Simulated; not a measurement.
# Angle-resolved view of monolayer CeBrO, part 4 of 6

Aim: the bands that angle-resolved photoemission would see on monolayer CeBrO, and the vacuum level.

DFT, PBEsol+U, plane-wave PAW, default files, scalar-relativistic (the session's first sound run).

So far, gap on the k-mesh (eV): step 2 (the crystal that the slab is cut from) 2.15.

In doubt: a part-filled 4f shell, where there is one, can sit in one of many states, so energies may not be the lowest and differences between runs may mislead; derivatives with an open 4f shell can jump between states, which bears on forces and vibrations.

## (5) With spin–orbit coupling

This step: DFT, PBEsol+U, plane-wave PAW, default files, with spin-orbit coupling.

Spin–orbit coupling splits and shifts levels of heavy atoms, so the bands are solved again with spinors.

input.yaml reads:

```yaml
crystal:
  lattice:
    - [3.9954881208, -3.0e-10, 0.0]
    - [-1.9977440602, 3.4601942133, 0.0]
    - [0.0, 0.0, 21.9100597338]
  atoms:
    - { symbol: Br, position: [0.3333333333, 0.6666666667, 0.6577560695] }
    - { symbol: Ce, position: [0.0, 0.0, 0.5682288122], spin: 1.0, spin_axis: [0, 0, 1] }
    - { symbol: O, position: [0.6666666667, 0.3333333333, 0.5400522679] }
    - { symbol: O, position: [0.0, 0.0, 0.4599477321] }
    - { symbol: Ce, position: [0.6666666667, 0.3333333333, 0.4317711878], spin: 1.0, spin_axis: [0, 0, 1] }
    - { symbol: Br, position: [0.3333333333, 0.6666666667, 0.3422439305] }
magnetization:
  noncollinear: true
  spin_orbit: true
kpoints:
  mp_grid: { grid: [12, 12, 1] }
  band_path:
    path:
      - [0.3333333333333, 0.3333333333333, 0.0]
      - [0.0, 0.0, 0.0]
      - [0.5, 0.0, 0.0]
      - [0.3333333333333, 0.3333333333333, 0.0]
    npoints: 20
scf:
  occupations: { method: fermi_dirac, width: 0.05 }
  n_extra_bands: 18
hamiltonian:
  xc: pbesol
  pseudopotentials: { kind: paw_fr }
  hubbard: [{ species: Ce, l: f, u_eff: 5 }]
output:
  forces: true
  write_potential: true
  volumetric_format: []
  fatbands: true
```

On the command line:

```bash
$ dft run input.yaml --threads 4 --pin off --max-ram 12288MiB --backend cpu --events-out ev --progress --plain --runs-dir out
```

Numbers of over 12 decimals in the logs are rounded to 6 here.

The log of the run:

```text
[...]
Crystal: 6 atoms, lattice volume = 302.910 Å³
Basis set: ecut = 420 eV, 5977 PW (Γ), exchange–correlation on 54×54×300 points (8 copies of the dense FFT grid, shifted against one another)
Bands: 68, of which v1, the nominal top of the filled ones, is band 50 counted from 1 (49 counted from 0)
Symmetry: 6 space group operations + 6 with time reversal
[...]
k-points: 19 of 144 (time reversal used)
Projection manifold: j_resolved (fully-relativistic pseudo-atomic orbitals)
[...]
Starting moments: Σ|m| = 2 μB on 2 of 6 sites
[...]
SCF iter   1: F=—  HF=-19589.920807 eV  |F-HF|=—  |Δ(HF+E_count)|=         —  Δρ=9.05e-2  dr2=3.38e1  dr2_m=3.94e-1  ethr=3.10e-3  |M|=1.07e-2 ∫|m|=2.60e-1 μB  |m|>n=3.4e-1 m-floor=3.4e-1 τ_xc=1.6e-15 mc-row=3.4e-1  β_m=0.30  ⟨swp⟩=9.8  Hψ=7975  notcnv=0
[...]
spin=Noncollinear: Resta preconditioning applied to the charge; magnetization (m_x, m_y, m_z) channels mix plain (no charge-response kernel on spin).
SCF iter   2: F=—  HF=-19583.940075 eV  |F-HF|=—  |Δ(HF+E_count)|=    5.98e0  Δρ=5.10e-2  dr2=3.55e0  dr2_m=1.81e0  ethr=3.10e-3  |M|=1.91e0 ∫|m|=2.12e0 μB  |m|>n=2.1e-1 m-floor=2.1e-1 τ_xc=1.0e-4 mc-row=2.1e-1 uncertified=62  β_m=1.00  ⟨swp⟩=14.2  Hψ=8406  notcnv=0  defer=30
[...]
SCF iter  53: F=-19586.722796 eV  HF=-19586.722796 eV  |F-HF|=1.68e-8  |Δ(HF+E_count)|=   2.29e-7  Δρ=2.46e-6  dr2=2.21e-8  dr2_m=2.67e-10  ethr=2.59e-12  |M|=6.19e-1 ∫|m|=1.11e0 μB  |m|>n=0.0e0 m-floor=0.0e0 τ_xc=6.1e-3 mc-row=0.0e0  ⟨swp⟩=18.9  Hψ=12213  notcnv=0
SCF 1 converged in 53 iterations: F = -19586.722796 eV  dr2 = 2.21e-8
  Residual-converged pass: ⟨swp⟩=1.3  Hψ=1373  notcnv=0  max |occ|·‖R‖ = 6.8e-9 eV (tolerance 1.0e-8 eV)  dr2=2.21e-8  dr2_m=2.67e-10  dr2_onsite=6.29e-9  max |Δocc| = 7.2e-22
[...]
SCF converged after 53 iterations
Magnetization: |M| = 0.6195 μB,  M = (+0.0000, -0.0000, +0.6195) μB
Absolute magnetization: 2.0658 μB (∫|m|, with the PAW one-centre terms)
  site 0: m = (-0.0000, +0.0000, -0.0017) μB, |m| = 0.0017 μB  (R = 1.25 Å)
  site 1: m = (+0.0000, -0.0000, +0.2843) μB, |m| = 0.2843 μB  (R = 0.98 Å)
  site 2: m = (+0.0000, -0.0000, -0.0048) μB, |m| = 0.0048 μB  (R = 0.98 Å)
  site 3: m = (+0.0000, -0.0000, -0.0048) μB, |m| = 0.0048 μB  (R = 0.98 Å)
  site 4: m = (+0.0000, -0.0000, +0.2843) μB, |m| = 0.2843 μB  (R = 0.98 Å)
  site 5: m = (-0.0000, +0.0000, -0.0017) μB, |m| = 0.0017 μB  (R = 1.25 Å)
Free energy (F): -19586.722796 eV
[...]
Internal energy: -19586.722796 eV  (E = F + TS)
E sigma→0 (E₀):  -19586.722796 eV
Fermi energy:    1.042053 eV
[...]
--- Hubbard shell moments (per corrected site; Tr N, ν in electrons; μ in μ_B) ---
  shell 0: Tr N=1.1374  μ_S=(+0.0000, +0.0000, +0.3061)  μ_L=(-0.0000, +0.0000, -0.6361)  μ=(-0.0000, +0.0000, -0.3301)  ν=0.6614 along (+0.000, +0.000, +1.000)
[...]
--- Forces (eV/Å), atoms counted from 1 ---
  atom   1  Br    -0.00000000     0.00000000     0.06251303
  atom   2  Ce     0.00000000     0.00000000     0.08875460
  atom   3  O     -0.00000000     0.00000000     0.03680292
  atom   4  O      0.00000000    -0.00000000    -0.03680292
  atom   5  Ce    -0.00000000    -0.00000000    -0.08875460
  atom   6  Br     0.00000000     0.00000000    -0.06251303
  max |Σ_I F_I| component: 5.55e-17 eV/Å
--- Band table (eV; the first three rows and the last of 19) ---
  k-point 0: bands = [... 46 lower, -1.0444, -1.0377, -0.8611, -0.2443, 3.0736, 3.2120, 3.7415, 3.8067, ... 14 higher]
  k-point 1: bands = [... 46 lower, -1.1356, -1.0842, -0.8435, -0.2421, 3.1072, 3.2288, 3.6719, 3.7419, ... 14 higher]
  k-point 2: bands = [... 46 lower, -1.2890, -1.1953, -0.8101, -0.2684, 3.1378, 3.2130, 3.6321, 3.7084, ... 14 higher]
  k-point 18: bands = [... 46 lower, -1.7582, -1.6561, -0.5634, -0.5482, 2.2352, 2.3551, 3.8059, 3.9403, ... 14 higher]
Occupation matrices written to <dir>
```

It took 11 min on 4 threads of Arm Neoverse V1, shared host; peak memory 3.8 GiB.

Numbers from this step:

```yaml
free_energy: -19586.7228 eV
fermi_energy: 1.042 eV
magnetization: 0.6195 μB
absolute_magnetization: 2.066 μB
symmetry_operations: 6
gap_on_the_k_mesh: 2.477 eV
gap_on_the_path: 2.477 eV
least_direct_gap_on_the_path: 2.783 eV
valence_top_on_path: 3.00e-4 eV
ionisation_potential_upper_face: 6.536 eV
upper_vacuum_level_less_the_lowest_empty_level_kohn_sham_affinity: 4.058 eV
ionisation_potential_lower_face: 6.536 eV
```

Electronic bands along the path, in eV, zero at the valence-band maximum; v1 is the highest filled band, c1 the lowest empty one:

```csv
point,v4,v3,v2,v1,c1,c2
K,-1.52,-1.41,-0.32,-0.31,2.48,2.60
halfway,-1.27,-1.17,-0.50,-0.12,3.33,3.36
Γ,-0.80,-0.80,-0.62,0.00,3.32,3.45
halfway,-1.18,-1.08,-0.53,-0.09,3.37,3.39
M,-1.38,-1.36,-0.42,-0.27,3.04,3.11
halfway,-1.46,-1.42,-0.38,-0.28,2.77,2.86
K,-1.52,-1.41,-0.32,-0.31,2.48,2.60
```

The two runs compared:

```csv
quantity,this run,base run,difference
"ionisation potential, upper face (eV)",6.5356,6.3788,0.157
upper vacuum level less the lowest empty level (Kohn–Sham affinity) (eV),4.0583,4.1025,-0.0442
gap on the k-mesh (eV),2.4773,2.2764,0.201
```

One result that differs is the gap on the k-mesh, 2.48 eV against 2.28 eV.

## (6) Core holes

This step: DFT, PBEsol+U, plane-wave PAW, own files, scalar-relativistic.

System of this step: CeBrO. The cell holds 24 atoms: 8 Br, 8 Ce and 8 O. Its edges and angles: a = 7.991 Å, b = 7.991 Å, c = 21.910 Å, α = 90.0°, β = 90.0°, γ = 120.0°. It derives from CeBrO. How the cell was made: sheets cut from a layered crystal; 1 sheet. Regions: L1, 4 atoms (4 Br); L2, 4 atoms (4 Ce); L3, 4 atoms (4 O); in, 8 atoms (4 O and 4 Ce); rest, 4 atoms (4 Br). Vacuum lies along c.

Core levels are what XPS measures. Each chosen atom gets a core hole in a self-consistent pass of its own, in a cell repeated 2×2×1 to part the hole from its images.

input.yaml reads:

```yaml
crystal:
  lattice:
    - [7.9909762416, -6.0e-10, 0.0]
    - [-3.9954881203, 6.9203884266, 0.0]
    - [0.0, 0.0, 21.9100597338]
  atoms:
    - { symbol: Br, position: [0.1666666667, 0.3333333333, 0.6577560695] }
    - { symbol: Br, position: [0.1666666667, 0.8333333333, 0.6577560695] }
    - { symbol: Br, position: [0.6666666667, 0.3333333333, 0.6577560695] }
    - { symbol: Br, position: [0.6666666667, 0.8333333333, 0.6577560695] }
    - { symbol: Ce, position: [0.0, 0.0, 0.5682288122], spin: 1.0 }
    - { symbol: Ce, position: [0.0, 0.5, 0.5682288122], spin: 1.0 }
    - { symbol: Ce, position: [0.5, 0.0, 0.5682288122], spin: 1.0 }
    - { symbol: Ce, position: [0.5, 0.5, 0.5682288122], spin: 1.0 }
    - { symbol: O, position: [0.3333333333, 0.1666666667, 0.5400522679] }
    - { symbol: O, position: [0.3333333333, 0.6666666667, 0.5400522679] }
    - { symbol: O, position: [0.8333333333, 0.1666666667, 0.5400522679] }
    - { symbol: O, position: [0.8333333333, 0.6666666667, 0.5400522679] }
    - { symbol: O, position: [0.0, 0.0, 0.4599477321] }
    - { symbol: O, position: [0.0, 0.5, 0.4599477321] }
    - { symbol: O, position: [0.5, 0.0, 0.4599477321] }
    - { symbol: O, position: [0.5, 0.5, 0.4599477321] }
    - { symbol: Ce, position: [0.3333333333, 0.1666666667, 0.4317711878], spin: 1.0 }
    - { symbol: Ce, position: [0.3333333333, 0.6666666667, 0.4317711878], spin: 1.0 }
    - { symbol: Ce, position: [0.8333333333, 0.1666666667, 0.4317711878], spin: 1.0 }
    - { symbol: Ce, position: [0.8333333333, 0.6666666667, 0.4317711878], spin: 1.0 }
    - { symbol: Br, position: [0.1666666667, 0.3333333333, 0.3422439305] }
    - { symbol: Br, position: [0.1666666667, 0.8333333333, 0.3422439305] }
    - { symbol: Br, position: [0.6666666667, 0.3333333333, 0.3422439305] }
    - { symbol: Br, position: [0.6666666667, 0.8333333333, 0.3422439305] }
magnetization:
  spin_polarized: true
kpoints:
  mp_grid: { grid: [6, 6, 1] }
scf:
  occupations: { method: fermi_dirac, width: 0.05 }
  n_extra_bands: 8
hamiltonian:
  xc: pbesol
  pseudopotentials: { kind: paw, source: dft }
  hubbard: [{ species: Ce, l: f, u_eff: 5 }]
output:
  forces: true
  write_potential: true
  volumetric_format: []
  core_levels: { shells: { Br: "3d", O: "1s" }, counted_from: conduction_bottom }
```

The log of the run:

```text
Warning: the band count 148 (scf.n_extra_bands) hosts the net moment |M| = 8.0000 μB (N_el = 280) but caps the reachable moment at 2·n_bands − N_el = 16.0000 μB, below the 173 bands that the automatic rule leaves for it — a moment growing past the seed, or the majority channel's smearing tail, pins there with fewer empty majority states than that count leaves; raise or omit scf.n_extra_bands unless the cap is intended
Br: projections on atomic orbitals take those of the free atom [Ar] 3d10 4s2 4p5, of charge +0.00 (hamiltonian.pseudopotentials.projection_atoms); the dataset's partial waves leave at most 1.3e-7 of an orbital's norm unspanned inside its sphere
Ce: projections on atomic orbitals take those of the free atom [Kr 4d10] 4f1 5s2 5p6 5d1 6s2, of charge +0.00 (hamiltonian.pseudopotentials.projection_atoms); the dataset's partial waves leave at most 1.3e-6 of an orbital's norm unspanned inside its sphere
O: projections on atomic orbitals take those of the free atom [He] 2s2 2p4, of charge +0.00 (hamiltonian.pseudopotentials.projection_atoms); the dataset's partial waves leave at most 3.8e-11 of an orbital's norm unspanned inside its sphere
scf.n_extra_bands = 8 over 140 filled bands (N_el = 280.0): the run solves 148 bands
Engine: dft, aarch64-unknown-linux-gnu
Pseudopotentials: kind: paw
Pseudopotential: Br, paw, valence charge 17, recommended cutoff 680 eV (normal), Br.paw
Pseudopotential: Ce, paw, valence charge 12, recommended cutoff 430 eV (normal), Ce.paw
Pseudopotential: O, paw, valence charge 6, recommended cutoff 930 eV (normal), O.paw
Functional definition: PBEsol
  exchange = pbesol_x
  correlation = pbesol_c
Error: memory limit exceeded: the `energy derivatives` phase needs 13.95 GiB against the run's memory maximum of 12.00 GiB; largest carriers: wavefunctions 2.41 GiB, hubbard atomic tables 1.95 GiB, hubbard raw tables 1.95 GiB, ion tables 1.64 GiB, density mixer 1.38 GiB; this run sums exchange and correlation above basis.xc_grid: 1 (its plan line states the level, which a resume's fixed deck keeps): xc box scratch, w [...]
with nothing else changed it takes a maximum of at least 13.96 GiB, with nothing to spare, and 15.36 GiB leaves up to a tenth: --max-ram 15.36GiB where that set the maximum, else more of the term that did, and with no share typed, where 15.36 GiB is over 0.88 of the host's memory or its container's limit, a share of 0.88 or more that holds the maximum too (--max-ram-frac F), where one does; The budget is ten eleventh [...]
```

The job ended after 22 s (4 threads; peak memory 5.2 GiB).

The run ended with an error.

The program's message: “Error: memory limit exceeded: the `energy derivatives` phase needs 13.95 GiB against the run's memory maximum of 12.00 GiB; largest carriers: wavefunctions 2.41 GiB, hubbard atomic tables 1.95 GiB, hu …”

(Continued in part 5 of 6.)

[Logs are printed without paths, hosts, clocks, repeated set-up lines and the standing remarks that a program may print on its own settings, such as how far it seeks lower states.]

[Hosts, paths, dates, database ids (printed as entryN), source tags and the programs' standing remarks are cut or masked in the printed files.]

[Maps of the electrostatic potential energy from the program leave out the sawtooth potential of an applied field or a dipole correction, so their vacuum need not be flat; work functions include it.]
